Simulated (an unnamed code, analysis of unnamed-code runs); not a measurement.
# H centre (neutral interstitial F) in CaF2: hyperfine coupling against experiment, part 2 of 2

Subject: H centre (neutral interstitial F) in CaF2. Wanted: its hyperfine coupling, in one set-up (PBE0, 24-site cell, PBE lattice, 420 eV, k: the zone centre alone, relaxed with the hybrid). The model is a cell of 24 host atoms with 1 F put in. The isotropic coupling follows from the spin density at the nucleus, the nuclear g-factor and the total spin. Exact exchange opens the gap, stiffens bonds and lessens the self-interaction error, at many times the cost.

unnamed code; PBE0, 24-site cell, PBE lattice, 420 eV, k: the zone centre alone, relaxed with the hybrid.

So far: Set-up; Relaxation, charge 0.

In doubt: the hybrid run may have settled on a false gap or state (step 2), so the values of those runs are not to be relied on.

## (2) Relaxation, charge 0 (continued)

Level of this step: plane-wave PAW DFT, PBE0; relaxation of all atoms of a defect supercell (unnamed code).

Step by step:

| step | energy less that of the first step (eV) | largest force component (eV/Å) |
| --- | --- | --- |
| 1 | 0.0000 | 1.5606 |
| 2 | -0.4925 | 0.7459 |
| 3 | -0.6407 | 0.5707 |
| 4 | -0.7399 | 0.1087 |
| 5 | -0.7399 | 0.1110 |
| 6 | -0.7485 | 0.1807 |
| 7 | -0.7595 | 0.0300 |
| 8 | -0.7595 | 0.0318 |
| 9 | -0.7609 | 0.0130 |

Forces are held to the 6 operations that the run works with; a distortion that breaks them can't arise in this run.

The atoms that moved most (Å):

| atom | dx | dy | dz | length |
| --- | --- | --- | --- | --- |
| F3 | 0.217 | -0.217 | 0.217 | 0.375 |
| F25 | 0.189 | -0.189 | 0.189 | 0.327 |
| F20 | -0.102 | 0.102 | 0.100 | 0.175 |
| F11 | 0.100 | 0.102 | -0.102 | 0.175 |
| F8 | -0.102 | -0.100 | -0.102 | 0.175 |
| F24 | 0.065 | -0.065 | 0.065 | 0.112 |
| Ca7 | -0.059 | 0.059 | -0.059 | 0.102 |
| F15 | 0.008 | 0.066 | -0.066 | 0.094 |

The relaxed structure:

```xyz
25
Lattice="0.0000 5.5104 5.5104 5.5104 0.0000 5.5104 5.5104 5.5104 0.0000" Properties=species:S:1:pos:R:3 pbc="T T T"
Ca   -0.0322    0.0141   -0.0322
F     1.3475    1.4077    1.3475
F     4.1473    4.1183    4.1473
Ca    2.7411    2.7874   -0.0322
F     4.1072    4.1584    1.4407
F     6.8222    6.9539    4.1413
Ca    2.6963    0.0589    2.6963
F     4.0311    1.2773    4.0311
F     6.8956    4.1865    6.8956
Ca    5.5295    2.7362    2.7242
F     6.9883    4.2346    4.0311
F     9.5896    6.8805    6.8956
Ca   -0.0322    2.7874    2.7411
F     1.4407    4.1584    4.1072
F     4.1413    6.9539    6.8222
Ca    2.7135    5.5522    2.7135
F     4.1072    6.8250    4.1072
F     6.8222    9.6348    6.8222
Ca    2.7242    2.7362    5.5295
F     4.0311    4.2346    6.9883
F     6.8956    6.8805    9.5896
Ca    5.5295    5.5415    5.5295
F     6.8740    6.9021    6.8740
F     9.7078    9.5787    9.7078
F     5.2534    3.0123    5.2534
```

Neighbours of F25 at the end:

| atom | distance (Å) |
| --- | --- |
| F3 | 1.916 |
| F11 | 2.449 |
| F20 | 2.449 |
| F8 | 2.449 |
| Ca22 | 2.559 |
| Ca19 | 2.559 |
| Ca10 | 2.559 |
| F9 | 2.602 |
| F21 | 2.602 |
| F12 | 2.602 |

Numbers from this step:

```yaml
free_energy: -28330.6191 eV
total_moment: 1 μB
integral_of_the_absolute_spin_density: 1.119 μB
spin_contamination: 0.005290
```

The relaxation ends 30 meV an atom lower, with a largest force component of 0.013 eV/Å.

## (3) Contact spin densities

The relaxed structure is kept, and the final numbers are taken at the final level and k-points.

This step: plane-wave PAW DFT, PBE0; single point of a defect supercell.

Input file point/input.yaml:

```yaml
crystal:
  lattice:
    - [0.0, 5.51043522, 5.51043522]
    - [5.51043522, 0.0, 5.51043522]
    - [5.51043522, 5.51043522, 0.0]
  atoms:
    - { symbol: Ca, position: [0.001281423, -0.007126017, 0.001281423] }
    - { symbol: F, position: [0.127733009, 0.116800974, 0.127733009] }
    - { symbol: F, position: [0.373684982, 0.378945055, 0.373684982] }
[... 1 atom line left out ...]
    - { symbol: F, position: [0.135370538, 0.126072167, 0.619278647] }
[... 2 atom lines left out ...]
    - { symbol: F, position: [0.115900545, 0.615632126, 0.115900545] }
[... 1 atom line left out ...]
    - { symbol: Ca, position: [-0.006274647, 0.50064247, 0.502816089] }
    - { symbol: F, position: [0.115900545, 0.615632126, 0.652566784] }
[... 2 atom lines left out ...]
    - { symbol: F, position: [0.619278647, 0.126072167, 0.135370538] }
[... 1 atom line left out ...]
    - { symbol: Ca, position: [0.503786472, -0.011359417, 0.503786472] }
    - { symbol: F, position: [0.619278647, 0.126072167, 0.619278647] }
[... 1 atom line left out ...]
    - { symbol: Ca, position: [0.502816089, 0.50064247, -0.006274647] }
    - { symbol: F, position: [0.652566784, 0.615632126, 0.115900545] }
[... 1 atom line left out ...]
    - { symbol: Ca, position: [0.502816089, 0.50064247, 0.502816089] }
[... 2 atom lines left out ...]
    - { symbol: F, position: [0.273326502, 0.680020494, 0.273326502] }
basis:
  ecutwfc: 420
  xc_grid: 2
hamiltonian:
  xc: pbe0
kpoints:
  mp_grid: { grid: [1, 1, 1] }
magnetization:
  spin_polarized: true
  initial_magnetization: 1
  spin_locking: { lock_magnetization: hard }
scf:
  occupations: { method: fermi_dirac, width: 0.01 }
  max_iter: 120
output:
  forces: true
  efg: {}
  eigenvalues: true
checkpoint:
  read: "../relax.run"
```

The run is started by

```console
$ dft run input.yaml --threads 2 --pin off --max-ram 3768MiB --backend cpu --events-out ev --progress --plain --runs-dir out
```

Numbers of over 12 decimals in the logs are rounded to 6 here.

What it wrote:

```text
[...]
Crystal: 25 atoms, lattice volume = 334.648 Å³
Basis set: ecut = 420 eV, 6567 PW (Γ), exchange–correlation on 108×108×108 points (8 copies of the dense FFT grid, shifted against one another)
Bands: 125, of which v1, the nominal top of the filled ones, is band 100 counted from 1 (99 counted from 0)
Symmetry: 6 space group operations
[...]
k-points: 1
[...]
Stability of the state it starts from, as read at its close in the collinear treatment: not read, because the functional holds exact exchange (a hybrid, or Hartree-Fock), whose exchange loop this test does not read (fock_operator); its run was given moments
[...]
Frozen-core exchange: fock
[...]
atom   8  F  V_zz =    -1.556767   η = 0.0002   by run symmetry: allowed
[...]
atom  10  Ca V_zz =    -0.813460   η = 0.0551   by run symmetry: allowed
[...]
atom  11  F  V_zz =    -1.556767   η = 0.0002   by run symmetry: allowed
[...]
atom  17  F  V_zz =    +0.579871   η = 0.0089   by run symmetry: allowed
[...]
atom  19  Ca V_zz =    -0.813460   η = 0.0551   by run symmetry: allowed
[...]
atom  20  F  V_zz =    -1.556767   η = 0.0002   by run symmetry: allowed
[...]
atom  22  Ca V_zz =    -0.813460   η = 0.0551   by run symmetry: allowed
[...]
atom  25  F  V_zz =   +35.764231   η = 0.0000   by run symmetry: allowed
[...]
--- Band table (eV) ---
[...]
[key lines of the parts left out:]
Magnetization: 1.0000 μB (100.0000 up, 99.0000 down)
Free energy (F): -28330.619079 eV
Fermi energy:    3.356219 (↑ 6.387356, ↓ 3.354425) eV
```

Run time: 29 s. Hardware: 2 threads of AMD EPYC 7R13 (Zen 3), shared host; peak memory 0.82 GiB.

Reading the cycles: dr2 is the Hartree energy of the density residual (eV), the measure of convergence; HF is the Harris–Foulkes estimate of the energy, which meets the free energy F at convergence.

Numbers from this step:

| Quantity | Value |
| --- | --- |
| free energy | -28330.6191 eV |
| total moment | 1 μB |
| integral of the absolute spin density | 1.119 μB |
| spin contamination | 0.005290 |

The largest moments in the atoms' spheres: F25 0.61, F3 0.33, F2 0.01, F12 0.00, F21 0.00, F9 0.00 μB.

Isotropic hyperfine couplings from the contact spin densities (Fermi contact term with core polarisation, no dipolar part), the largest:

| atom | isotope | distance from the centre (Å) | contact spin density (e/Å³) | A (MHz) |
| --- | --- | --- | --- | --- |
| F3 | 19F | 0.78 | 0.921 | 574.5 |
| F25 | 19F | 1.13 | 0.664 | 414.0 |
| F2 | 19F | 3.91 | 0.0247 | 15.4 |
| F8 | 19F | 2.52 | -0.0149 | -9.3 |
| F11 | 19F | 2.52 | -0.0149 | -9.3 |
| F20 | 19F | 2.52 | -0.0149 | -9.3 |
| F9 | 19F | 3.29 | 0.00646 | 4.0 |
| F12 | 19F | 3.29 | 0.00646 | 4.0 |
| F21 | 19F | 3.29 | 0.00646 | 4.0 |
| Ca16 | 43Ca | 3.27 | -0.0430 | 1.9 |

## (4) What came out

| Property | Result |
| --- | --- |
| 19F on the interstitial side, contact part | 414.0 MHz |
| 19F on the lattice side, contact part | 574.5 MHz |
| integral of the absolute spin density | 1.12 μB |
| time of the whole chain | 4.3 min on 2 threads |

**Reading.** 19F on the interstitial side, contact part: computed 414.0 MHz, measured 644.6 MHz; 230.6 MHz (36 %) below the measurement. 19F on the lattice side, contact part: computed 574.5 MHz, measured 619.4 MHz; 44.8 MHz (7 %) below the measurement. Only the isotropic (Fermi contact) part is computed, with core polarisation; no vibrational averaging. Limits: the zone centre alone is a coarse sampling for this cell; the periodic copies of the defect are only 7.8 Å apart.

[Logs are printed without paths, hosts, clocks, repeated set-up lines and the standing remarks that a program may print on its own settings, such as how far it seeks lower states.]

[Hosts, paths, dates, database ids (printed as entryN), source tags and the programs' standing remarks are cut or masked in the printed files.]

[For some hosts the program warned that the k-mesh of the response run may be too coarse for force constants and the static dielectric constant; such warnings are not shown here.]
